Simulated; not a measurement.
# As2S3 (layers cut from the bulk crystal): converging the G0W0 gap

Wanted: a G0W0 gap for As2S3 (layers cut from the bulk crystal) that is converged in bands and cutoff, or an estimate of the limit.

Calculated with an electronic-structure code; G0W0 on PBE, plane waves, PAW; PAW set soft_1.

Report form: the programs' logs are mostly left out.

### 1. The starting structure

The cell holds 10 atoms: 6 S and 4 As. Cell: a = 5.867 Å, b = 8.612 Å, c = 28.300 Å, α = 90.0°, β = 90.0°, γ = 90.0°. It derives from As2S3. Vacuum lies along c.

The structure was relaxed with PBE-D3(BJ). The runs that relaxed it are not among those shown. The Coulomb interaction is cut off across the vacuum.

### 2. 161 empty bands, screening to 13.5 eV

G0W0 replaces the xc potential by the self-energy, built once from these orbitals. Only a window of levels is corrected, while the sums run over the empty bands that the input names. This step takes PAW set soft_1 files.

The input, input.yaml:

```yaml
crystal:
  lattice:
    - [5.8670949069, -0.0055456999, 0.0]
    - [0.0131531213, 8.6120453409, 0.0]
    - [0.0, 0.0, 28.3]
  atoms:
    - { symbol: S, position: [0.3059733602, 0.7711506235, 0.4548372078] }
    - { symbol: S, position: [0.0618591144, 0.270539523, 0.4552225874] }
    - { symbol: As, position: [0.9578112768, 0.8769933328, 0.4720284003] }
    - { symbol: As, position: [0.4099828335, 0.376512334, 0.4722576908] }
    - { symbol: S, position: [0.8056826654, 0.6475102127, 0.4987652584] }
    - { symbol: S, position: [0.5620317576, 0.1475689086, 0.4995567702] }
    - { symbol: As, position: [0.4656035102, 0.7323182814, 0.5275858477] }
    - { symbol: As, position: [0.9030887977, 0.2315797138, 0.5280450247] }
    - { symbol: S, position: [0.0153490703, 0.9834420927, 0.5451627922] }
    - { symbol: S, position: [0.3521391439, 0.4848432675, 0.5451068032] }
  periodic: [true, true, false]
kpoints:
  mp_grid: { grid: [2, 2, 1] }
hamiltonian:
  xc: pbe
  pseudopotentials: { kind: paw, paw: { folder: soft_1 } }
scf:
  occupations: { method: fixed }
gw:
  n_empty_bands: 161
  ecut_chi: 13.5
  qp_bands: [v3, c3]
  qp_kpoints: band_edges
  screening: { model: contour_deformation }
```

Launch:

```sh
dft run input.yaml --threads 4 --pin off --max-ram 17510MiB --backend cpu --events-out ev --progress --plain --runs-dir out
```

Run time: 70 s. Hardware: 4 threads of Arm Neoverse V1, shared host; peak memory 3.5 GiB; 4.6 min of CPU time.

This step gave:

```yaml
bands_summed: 209
plane_waves_in_the_screening_matrix: 167
q_points_in_the_mesh: 4
g0w0_gap_on_the_mesh: 3.943 eV
k_of_the_valence_top: -0.5, 0, 0
k_of_the_conduction_bottom: -0.5, 0, 0
starting_gap_on_the_mesh: 2.211 eV
z_at_the_valence_top: 0.7607
z_at_the_conduction_bottom: 0.7835
least_direct_g0w0_gap_on_the_computed_points: 3.943 eV
```

The gap on the mesh goes from 2.21 eV to 3.94 eV, a correction of +1.73 eV. Between the two edge states, bare exchange in place of the xc potential would open the gap by 6.90 eV, and correlation takes back 5.17 eV.

### 3. 455 empty bands, screening to 27 eV

Bands and screening cutoff are moved together, since each hides the error of the other.

Changes to input.yaml since step 2:

```diff
@@ -25,4 +25,4 @@
 gw:
-  n_empty_bands: 161
-  ecut_chi: 13.5
+  n_empty_bands: 455
+  ecut_chi: 27.0
   qp_bands: [v3, c3]
```

It took 3.5 min on 4 threads; peak memory 8 GiB.

This step gave:

| Property | Result |
| --- | --- |
| bands summed | 503 |
| plane waves in the screening matrix | 469 |
| q-points in the mesh | 4 |
| G0W0 gap on the mesh | 3.814 eV |
| k of the valence top | -0.5, 0, 0 |
| k of the conduction bottom | -0.5, 0, 0 |
| starting gap on the mesh | 2.211 eV |
| Z at the valence top | 0.7437 |
| Z at the conduction bottom | 0.7722 |
| least direct G0W0 gap on the computed points | 3.814 eV |

Against the run with 2×2×1 mesh, 161 empty bands, screening to 13.5 eV, PAW set soft_1 files, the gap moves by −0.13 eV.

### 4. 980 empty bands, screening to 45 eV

Changes to input.yaml since step 3:

```diff
@@ -24,5 +24,6 @@
   occupations: { method: fixed }
+  convergence: { dr2_threshold: 1.0e-10 }
 gw:
-  n_empty_bands: 455
-  ecut_chi: 27.0
+  n_empty_bands: 980
+  ecut_chi: 45.0
   qp_bands: [v3, c3]
```

Run time: 14 min. Hardware: 4 threads; peak memory 10 GiB.

This step gave:

- bands summed: 1028
- plane waves in the screening matrix: 993
- G0W0 gap on the mesh: 3.831 eV
- k of the valence top: -0.5, 0, 0
- k of the conduction bottom: -0.5, 0, 0
- starting gap on the mesh: 2.211 eV
- least direct G0W0 gap on the computed points: 3.831 eV

Against the run with 2×2×1 mesh, 455 empty bands, screening to 27 eV, PAW set soft_1 files, the gap moves by +0.017 eV.

### 5. The runs together

Times are wall times on 4 threads of Arm Neoverse V1, shared host, good to a factor of about two.

| mesh | files | frequency | bands summed | cutoff (eV) | start (eV) | G0W0 (eV) | time | host memory (GiB) |
| --- | --- | --- | --- | --- | --- | --- | --- | --- |
| 2×2×1 | PAW set soft_1 | contour deformation | 209 | 13.5 | 2.211 | 3.943 | 70 s | 3.5 |
| 2×2×1 | PAW set soft_1 | contour deformation | 503 | 27 | 2.211 | 3.814 | 3.5 min | 8.0 |
| 2×2×1 | PAW set soft_1 | contour deformation | 1028 | 45 | 2.211 | 3.831 | 14 min | 10 |

How the two edges are built up, in eV (the quasiparticle level is the starting level plus Σx plus Σc less Vxc):

| run | edge | start | Σx | Σc | Vxc | Z | QP |
| --- | --- | --- | --- | --- | --- | --- | --- |
| 209 bands | valence top | -5.65 | -17.86 | 2.51 | -15.09 | 0.76 | -5.92 |
| 209 bands | conduction bottom | -3.44 | -8.61 | -2.66 | -12.74 | 0.78 | -1.97 |
| 503 bands | valence top | -5.65 | -17.86 | 2.40 | -15.09 | 0.74 | -6.02 |
| 503 bands | conduction bottom | -3.44 | -8.61 | -2.89 | -12.74 | 0.77 | -2.21 |
| 1028 bands | valence top | -5.65 | -17.86 | 2.21 | -15.09 | 0.74 | -6.21 |
| 1028 bands | conduction bottom | -3.44 | -8.61 | -3.07 | -12.74 | 0.77 | -2.38 |

### 6. Results

| Item | Value |
| --- | --- |
| 209 bands, 13.5 eV | 3.943 eV |
| 503 bands, 27 eV | 3.814 eV |
| 1028 bands, 45 eV | 3.831 eV |
| mesh and start | 2×2×1, PBE |

**Reading.** From 209 to 1028 bands the gap moves by −0.11 eV while the time grows 12-fold. Σc changes by −0.30 eV at the valence top and −0.41 eV at the conduction bottom, so the levels themselves move more than the gap between them. The gap turns back along the series, so no limit is drawn from it. The 2×2×1 mesh misses a band edge: over a band path and its finer mesh (run apart) the PBE gap is 2.18 eV, so the G0W0 gap over the zone may lie about 0.04 eV below its value on the mesh. Mesh or cutoff lie under what a gap needs, so these runs test behaviour and cost; their gaps are not to be quoted. The mesh in the plane is coarse for a sheet; gap and any exciton binding can still move on denser ones. The many-body steps are scalar-relativistic: spin-orbit coupling is not in them.

[Paths, hosts, dates, memory and timing lines, banners, echoed tables and standing remarks are left out of the program output.]

[Logs are printed without paths, hosts, clocks, repeated set-up lines and the standing remarks that a program may print on its own settings, such as how far it seeks lower states.]

[Runs of the session that timed out or met a known fault of the program may be left out.]

[Cells called generated may have been cut or substituted from an entry of the Crystallography Open Database or the Materials Project.]

[Hosts, paths, dates, database ids (printed as entryN), source tags and the programs' standing remarks are cut or masked in the printed files.]
